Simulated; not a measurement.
# ZnS (F-43m): phonons and vibrational spectra, part 2 of 2

Aim: the vibrations of ZnS (F-43m), their spectra, and whether the structure is stable.

DFT PBE, scalar-relativistic, plane waves, PAW.

So far: Set-up; Relaxation. The relaxed cell has a = 5.443 Å (conventional setting).

The database entry behind the starting cell differs from later determinations by our own check (about 0.1 % short), so it need not match the best structure at ambient conditions.

### 3. Tight relaxation

Phonons need a cell at rest on their own settings, so the relaxation is repeated with tight tolerances on forces and stress, using the mesh and the filling of the phonon run that follows.

Input file input.yaml:

```yaml
crystal:
  lattice:
    - [0.0, 2.7214990183, 2.7214990183]
    - [2.7214990183, 0.0, 2.7214990183]
    - [2.7214990183, 2.7214990183, 0.0]
  atoms:
    - { symbol: Zn, position: [0.25, 0.25, 0.25] }
    - { symbol: S, position: [0.0, 0.0, 0.0] }
kpoints:
  mp_grid: { grid: [8, 8, 8] }
hamiltonian:
  xc: pbe
scf:
  occupations: { method: fixed }
output:
  forces: true
  stress: true
  eigenvalues: true
relax:
  adjacent_minimum: "off"
  f_tol: 0.001
  max_steps: 60
  cell: { stress_tol: 0.01 }
```

Started as:

```
$ dft run input.yaml --threads 4 --pin off --max-ram 7168MiB --backend cpu --events-out ev --progress --plain --runs-dir out
```

Numbers of over 12 decimals in the logs are rounded to 6 here.

Output:

```text
[...]
Crystal: 2 atoms, lattice volume = 40.314 Å³
Basis set: ecut = 420 eV, 749 PW (Γ), exchange–correlation on 54×54×54 points (8 copies of the dense FFT grid, shifted against one another)
Bands: 13, of which v1, the nominal top of the filled ones, is band 9 counted from 1 (8 counted from 0)
Symmetry: 24 space group operations
[...]
k-points: 29 of 512 (time reversal used)
[...]
k-point 28: bands = [... 5 lower, 0.1066, 1.0213, 2.8621, 2.8764, 11.2009, 11.4308, 13.3102, 13.7090]
--- Relaxed structure (3 steps of the walk, 3 accepted, 1 SCFs on fresh bases) ---
[...]
cell:  # Å, volume = 40.3275 Å³
    - [0, 2.721804, 2.721804]
    - [2.721804, 0, 2.721804]
    - [2.721804, 2.721804, 0]
  atoms:
    - { symbol: Zn, position: [0.25, 0.25, 0.25] }
    - { symbol: S, position: [0, 0, 0] }
[key lines of the parts left out:]
SCF converged after 5 iterations
Free energy (F): -4222.734173 eV
Fermi energy:    5.505490 eV
P = ⅓ Tr σ = 0.0001 GPa (0.001 kbar)
```

Wall time 1.7 s (4 threads of Arm Neoverse V2, shared host); peak memory 0.32 GiB.

Little changed from the start: no atom moved by 0.005 Å and no cell edge by 0.1 %.

This step gave:

* pressure: 1.47e-4 GPa
* gap on the k-mesh: 2.015 eV
* direct gap on mesh: 2.015 eV

The forces vanish by symmetry and the pressure is 0.000 GPa, within the tolerances set. The cell now holds 20.16 Å³/atom.

### 4. Zone-centre response

The zone centre is the only wavevector solved here; it holds the modes that light can see, as far as symmetry allows. No field response is asked.

input.yaml, the sections that differ from step 3:

```yaml
crystal:
  lattice:
    - [0.0, 2.7218044894, 2.7218044894]
    - [2.7218044894, 0.0, 2.7218044894]
    - [2.7218044894, 2.7218044894, 0.0]
  atoms:
    - { symbol: Zn, position: [0.25, 0.25, 0.25] }
    - { symbol: S, position: [0.0, 0.0, 0.0] }
output:
  eigenvalues: true
phonons:
  method: dfpt
# kpoints, hamiltonian, scf: as in step 3
# relax: removed
```

Output:

```text
zone centre: on kpoints.mp_grid the ground state, and the responses unless they are solved on pairs of k-points, stand on 59 of the mesh's 512 k-points, reduced under 8 symmetry operations, with k and −k counted as one. Each operation leaves every solved displacement unchanged or reverses it
[...]
Crystal: 2 atoms, lattice volume = 40.327 Å³
Basis set: ecut = 420 eV, 749 PW (Γ), exchange–correlation on 54×54×54 points (8 copies of the dense FFT grid, shifted against one another)
Bands: 13, of which v1, the nominal top of the filled ones, is band 9 counted from 1 (8 counted from 0)
Symmetry: 24 space group operations
k-points: 59 of 512 (irreducible under 8 space group operations, time reversal used)
[...]
SCF iter   1: F=—  HF=-4222.733956 eV  |F-HF|=—  |Δ(HF+E_count)|=         —  Δρ=5.99e-4  dr2=1.98e-4  ethr=1.77e-3  ⟨swp⟩=4.7  Hψ=3998  notcnv=0  defer=112
[...]
SCF iter   7: F=-4222.734173 eV  HF=-4222.734173 eV  |F-HF|=4.00e-11  |Δ(HF+E_count)|=   9.14e-9  Δρ=4.71e-7  dr2=7.42e-11  ethr=1.00e-12  ⟨swp⟩=6.6  Hψ=5200  notcnv=0
SCF 1 converged in 7 iterations: F = -4222.734173 eV  dr2 = 7.42e-11
[...]
DFPT response loops at Γ: preconditioner auto → none (the input reference at scf.mixing.eps_inf says where Resta's filter doesn't serve); β = 0.50; Broyden in place of MSR1
SCF converged after 7 iterations
Free energy (F): -4222.734173 eV
[...]
Internal energy: -4222.734173 eV  (E = F + TS)
E sigma→0 (E₀):  -4222.734173 eV
Fermi energy:    5.505485 eV
[...]
--- Band table (eV; the first three rows and the last of 59) ---
  k-point 0: bands = [... 5 lower, -0.2717, 5.5055, 5.5055, 5.5055, 7.5203, 11.8901, 11.8901, 11.8901]
  k-point 1: bands = [... 5 lower, -0.2733, 4.4051, 5.3638, 5.3638, 8.3434, 11.7841, 12.1351, 12.1351]
  k-point 2: bands = [... 5 lower, -0.2702, 2.7247, 5.0543, 5.0543, 8.9101, 12.3721, 12.4968, 12.4968]
  k-point 58: bands = [... 5 lower, 0.1066, 1.0213, 2.8621, 2.8764, 11.2009, 11.4308, 13.3102, 13.7090]
--- Phonons (Γ-DFPT): 2 representative perturbations + reference, on 59 of 512 k-points (Σ response iterations 6) ---
  k mesh reduced under 8 symmetry operations, with k and −k counted as one. Each operation leaves every solved displacement unchanged or reverses it
  ASR residual: 3.800e-4 → 0.000e0 eV/Å²; symmetrization residual: 5.989e-7 eV/Å²
  ASR residual per site (eV/Å²): 1.29e-4 3.80e-4
  Γ frequencies (cm⁻¹): 0.00 0.00 0.00 260.02 260.02 260.02
  non-analytic LO–TO correction: not included (Born effective charges unavailable; polar crystals: no LO–TO splitting at Γ)
```

The job ended after 2.5 s (4 threads; peak memory 0.4 GiB; 8.7 s of CPU time).

In the SCF lines HF is the Harris–Foulkes energy and dr2 the Hartree energy of the density residual, in eV; the loop may stop once dr2 is under the threshold and the program's other checks hold. Hψ counts applications of the Hamiltonian.

This step gave:

```yaml
sum_rule_residual_before_enforcement: 3.80e-4 eV/Å²
point_group: -43m
highest_optical_mode_at_the_zone_centre_no_lo_to_term: 260.0 cm⁻¹
lowest_optical_zone_centre_mode: 260.0 cm⁻¹
```

Without the LO-TO term. Patterns of degenerate modes are one choice out of their space. Modes at Γ, with each element's share of the kinetic energy:

```tsv
mode	frequency (cm⁻¹)	symmetry	Zn %	S %
1	0.0	acoustic	67	33
2	0.0	acoustic	67	33
3	0.0	acoustic	67	33
4	260.0	T2	33	67
5	260.0	T2	33	67
6	260.0	T2	33	67
```

Displacements in mode 4 (260.0 cm⁻¹), the largest set to 1:
```
Zn1 -0.49  0.00  0.00
S2   1.00  0.00  0.00
```

Before it was imposed, the acoustic sum rule was missed by 3.8e-4 eV/Å². Small misses are needed for a sound result but don't prove that mesh and cutoff are converged. The lowest optical mode is real, 260 cm⁻¹.

### 5. Summary of results

```
space group after relaxation (within 0.01 Å)            : F-43m
volume per atom                                         : 20.2 Å³
gap on the k-mesh                                       : 2.01 eV
highest optical mode at the zone centre (no LO-TO term) : 260 cm⁻¹
lowest optical zone-centre mode                         : 260 cm⁻¹
imaginary modes at Γ (the only wavevector solved)       : none
```

The structure is stable against zone-centre distortions, since no mode there is imaginary; other wavevectors were not solved, so zone-boundary instabilities are untested. Without the field, the optical modes at Γ form one degenerate level at 260 cm⁻¹. No dispersion was computed. The highest mode in this list at Γ, 260.0 cm⁻¹, has its largest share on S (67 % of the kinetic energy). These are harmonic frequencies at zero temperature: anharmonic shifts, linewidths and thermal expansion are left out.

Computed beside measured:

| quantity | measured | PBE, PAW |
| --- | --- | --- |
| lattice constant a (Å) | 5.411 | 5.444 (+0.6 %) |
| band gap (direct gap) (eV) | 3.85 | 2.01 (-1.84 eV) |

Measured values from pmc:11595366 (2024) and arxiv:0911.5022 (2009).

Verdict: The lattice constant a is off by +0.6 %: good agreement. The band gap is off by -1.84 eV: a clear miss. Local and semilocal functionals usually give gaps below the measured ones. Zero-point and thermal motion shift the measured gap. The grades are ours: good and fair within 0.7 and 1.5 % for the lattice constant a. Zero-point motion and thermal expansion are not in the computed lattice constants. As a rule both would widen the computed cell, so the excess over experiment is if anything larger than shown.

[Logs are printed without paths, hosts, clocks, repeated set-up lines and the standing remarks that a program may print on its own settings, such as how far it seeks lower states.]

[Hosts, paths, dates, database ids (printed as entryN), source tags and the programs' standing remarks are cut or masked in the printed files.]
